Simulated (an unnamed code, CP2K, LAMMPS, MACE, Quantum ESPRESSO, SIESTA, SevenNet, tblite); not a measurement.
**Glassy 21Sc2O3-79SiO2 (mol %) (116 atoms) under volume change, by several methods**

Aim: pressure against volume for glassy 21Sc2O3-79SiO2 (mol %) (116 atoms), with plane waves as the reference.

Results are calculated, not measured.

## 1. The structure

The cell holds 116 atoms (14 Sc, 27 Si and 75 O), with edges of 11.65, 11.65 and 11.65 Å. Recipe: 116 atoms (14 Sc, 27 Si, 75 O) placed at random at 2.6 g/cm³, melted at 4000 K for 10 ps at fixed volume with the Morse and Coulomb pair potential with partial charges (Pedone, Malavasi, Menziani, Cormack and Segre, J. Phys. Chem. B 110, 11780 (2006)). Quenched from 4000 K to 300 K at 100 K/ps and fixed volume, held 10 ps at zero pressure. Then the atoms were relaxed with SevenNet 0 in the fixed cell.

Bonds by pair of elements; cutoffs follow the first minimum of g(r), held within bounds set by covalent radii, and pairs that aren't listed don't count as bonded:

```csv
pair A-B,cutoff (Å),bonds,mean length (Å),spread (Å),shortest (Å),B about A,A about B
O-Si,2.16,109,1.64,0.037,1.58,1.45,4.04
O-Sc,2.77,75,2.15,0.168,1.90,1,5.36
```

## 2. The reference input

Quantum ESPRESSO 7.5: Kohn-Sham DFT, PBE, SSSP efficiency 1.3.0 pseudopotentials, plane waves. Its input, pw.in, for the unchanged cell:

```
&control
  calculation = 'scf'
  pseudo_dir = './pseudo'
  outdir = './tmp'
  disk_io = 'none'
  tprnfor = .true.
  tstress = .true.
/
&system
  ibrav = 0
  nat = 116
  ntyp = 3
  ecutwfc = 60
  ecutrho = 480
  nosym = .true.
  occupations = 'smearing'
  smearing = 'fd'
  degauss = 0.003675
/
&electrons
  conv_thr = 5.8e-07
  electron_maxstep = 100
  mixing_beta = 0.4
  mixing_mode = 'plain'
  diagonalization = 'david'
/
ATOMIC_SPECIES
Sc 44.956 Sc.upf
Si 28.085 Si.upf
O 15.999 O.upf
CELL_PARAMETERS angstrom
11.64696 0.00000 0.00000
0.00000 11.64696 0.00000
0.00000 0.00000 11.64696
ATOMIC_POSITIONS crystal
Sc 0.22623 0.49716 0.20014
Sc 0.71446 0.24055 0.21591
Sc 0.51291 0.59763 0.29164
Sc 0.94254 0.38115 0.39368
[... 110 atom lines left out ...]
O 0.70057 0.06254 0.77596
O 0.90959 0.85681 0.48476
K_POINTS gamma
```

```console
$ OMP_NUM_THREADS=1 mpirun -np 4 pw.x -in pw.in > output.txt
```

Elapsed: 5 min, on 4 MPI ranks of Intel Xeon at 2.60GHz (Ice Lake), shared host; peak memory 5.7 GiB.

It converged with an r.m.s. force component of 0.063 eV/Å and a pressure of -0.29 GPa.

## 3. The levels

Every level solves the same cells as single points. CPU time is summed over a level's finished runs, on a host shared with the other runs, so it is rough; the force column is the median over cells of the r.m.s. difference of force components from the reference.

```
                level                      basis or training data  k-points  runs finished  CPU time  peak memory (GiB)  force difference (meV/Å)
              QE, PBE     plane waves, SSSP efficiency, 60/480 Ry         Γ         3 of 3    58 min                5.9                 reference
CP2K double zeta, PBE  DZVP-MOLOPT-SR, GTH-PBE potentials, 800 Ry         Γ         3 of 3         -                  -                        72
      SIESTA DZP, PBE    DZP orbitals, shift 0.01 Ry, mesh 500 Ry         Γ         3 of 3         -                  -                       219
      tblite GFN1-xTB  tight binding with its own dispersion term         Γ         3 of 3         -                  -                       640
    MACE MP-0b2 small          trained on PBE(+U) plane-wave data         -         3 of 3         -                  -                        95
           SevenNet 0          trained on PBE(+U) plane-wave data         -         3 of 3         -                  -                        64
```

The reference's own r.m.s. force component runs from 63 to 66 meV/Å over these cells. SevenNet 0 relaxed the atoms, so in the cells that it relaxed its own forces are small, and its entry isn't an independent test there.

## 4. Pressure against volume

The cell is scaled evenly, and at each volume SevenNet 0 relaxes the atoms again before the single points. The unchanged volume is 13.620 Å³ an atom. Pressures in GPa:

```
                level  -3 %      0   +3 %
              QE, PBE  1.87  -0.29  -1.39
CP2K double zeta, PBE  1.61  -0.49  -1.56
      SIESTA DZP, PBE  3.15   0.99  -0.11
      tblite GFN1-xTB  2.68   1.04   0.33
    MACE MP-0b2 small  1.75  -0.36  -1.49
           SevenNet 0  1.74  -0.38  -1.46
```

Energy less that of the unchanged cell at the same level, in meV an atom:

```
                level   -3 %   +3 %
              QE, PBE   2.21  -0.22
CP2K double zeta, PBE   0.11   1.75
      SIESTA DZP, PBE  -0.66   2.57
      tblite GFN1-xTB   8.94  -2.35
    MACE MP-0b2 small   1.27   1.18
           SevenNet 0   1.66   0.22
```

## 5. Moduli

From the three volumes nearest the unchanged one: B from the slope of pressure against ln V and from the curvature of the energy, the pressure that the slope of the energy implies, and the volume change at which the printed pressure crosses zero (a dash if it doesn't within the range).

| level | B from pressures (GPa) | B from energies (GPa) | printed pressure (GPa) | pressure from energies (GPa) | zero pressure at (%) |
| --- | --- | --- | --- | --- | --- |
| QE, PBE | 54.4 | 26.1 | -0.29 | 0.48 | -0.4 |
| CP2K double zeta, PBE | 52.8 | 24.4 | -0.49 | -0.32 | -0.7 |
| SIESTA DZP, PBE | 54.5 | 24.9 | 0.99 | -0.63 | +2.7 |
| tblite GFN1-xTB | 39.2 | 86.1 | 1.04 | 2.21 | - |
| MACE MP-0b2 small | 54.0 | 32.1 | -0.36 | 0.02 | -0.5 |
| SevenNet 0 | 53.3 | 24.5 | -0.38 | 0.28 | -0.6 |

As a check by hand on the reference: from -3 to +3 % the pressure falls by 3.26 GPa while ln V grows by 0.0600, a ratio of 54.3 GPa.

Gap between the highest filled and the lowest empty level on the runs' k-points, in eV:

```csv
level,-3 %,0,+3 %
"QE, PBE",3.39,3.38,3.25
"CP2K double zeta, PBE",3.29,3.28,3.16
"SIESTA DZP, PBE",3.13,3.12,2.99
```

## 6. What came out

The plane-wave reference (PBE) gives a bulk modulus of 54.4 GPa from its pressures, at a volume where its pressure is -0.29 GPa; that pressure crosses zero at -0.4 %. Other programs at PBE: CP2K double zeta, PBE 52.8 GPa (-3 %) and SIESTA DZP, PBE 54.5 GPa (+0 %); their pressures lie -0.21 to +1.28 GPa from the reference's. Learned potentials: MACE MP-0b2 small 54.0 GPa (-1 %) and SevenNet 0 53.3 GPa (-2 %); their pressures lie -0.10 to -0.07 GPa from the reference's.

Tight binding: tblite GFN1-xTB 39.2 GPa (-28 %); its pressure lies +1.32 GPa from the reference's. Moduli from the energies run from 24 to 86 GPa and part from those from pressures by as much as +119 % (tblite GFN1-xTB); they rest on small differences of energy, and for levels other than SevenNet 0 they hold the work of leftover forces. The reference's gap falls as the cell grows, from 3.39 eV at -3 % to 3.25 eV at +3 %.

**Limits.** The atoms follow SevenNet 0, not each level's own minimum, so these moduli only approach relaxed ones and hang on that choice. Three points at finite strain give rough moduli, at the given volume rather than at zero pressure. Pressures at a fixed plane-wave cutoff or in a small atom-centred basis hold some basis error. The quench rate of 100 K/ps is many orders above laboratory rates, so the cell is likely richer in defects and strain than a real sample. The reference samples only Γ, in a cell whose shortest periodic width is 12 Å. The reference isn't exact: its cutoffs and mesh weren't converged further here. SIESTA's automatically made basis is far from complete, and its potentials were converted by us (checked for H, C, O, Si, Ge and Ca alone). Where levels are smeared, the DFT runs use Fermi–Dirac occupations at 580 K (0.05 eV), and energies are free energies.

[Logs are printed without paths, hosts, clocks, repeated set-up lines and the standing remarks that a program may print on its own settings, such as how far it seeks lower states.]

[Hosts, paths, dates, database ids (printed as entryN), source tags and the programs' standing remarks are cut or masked in the printed files.]
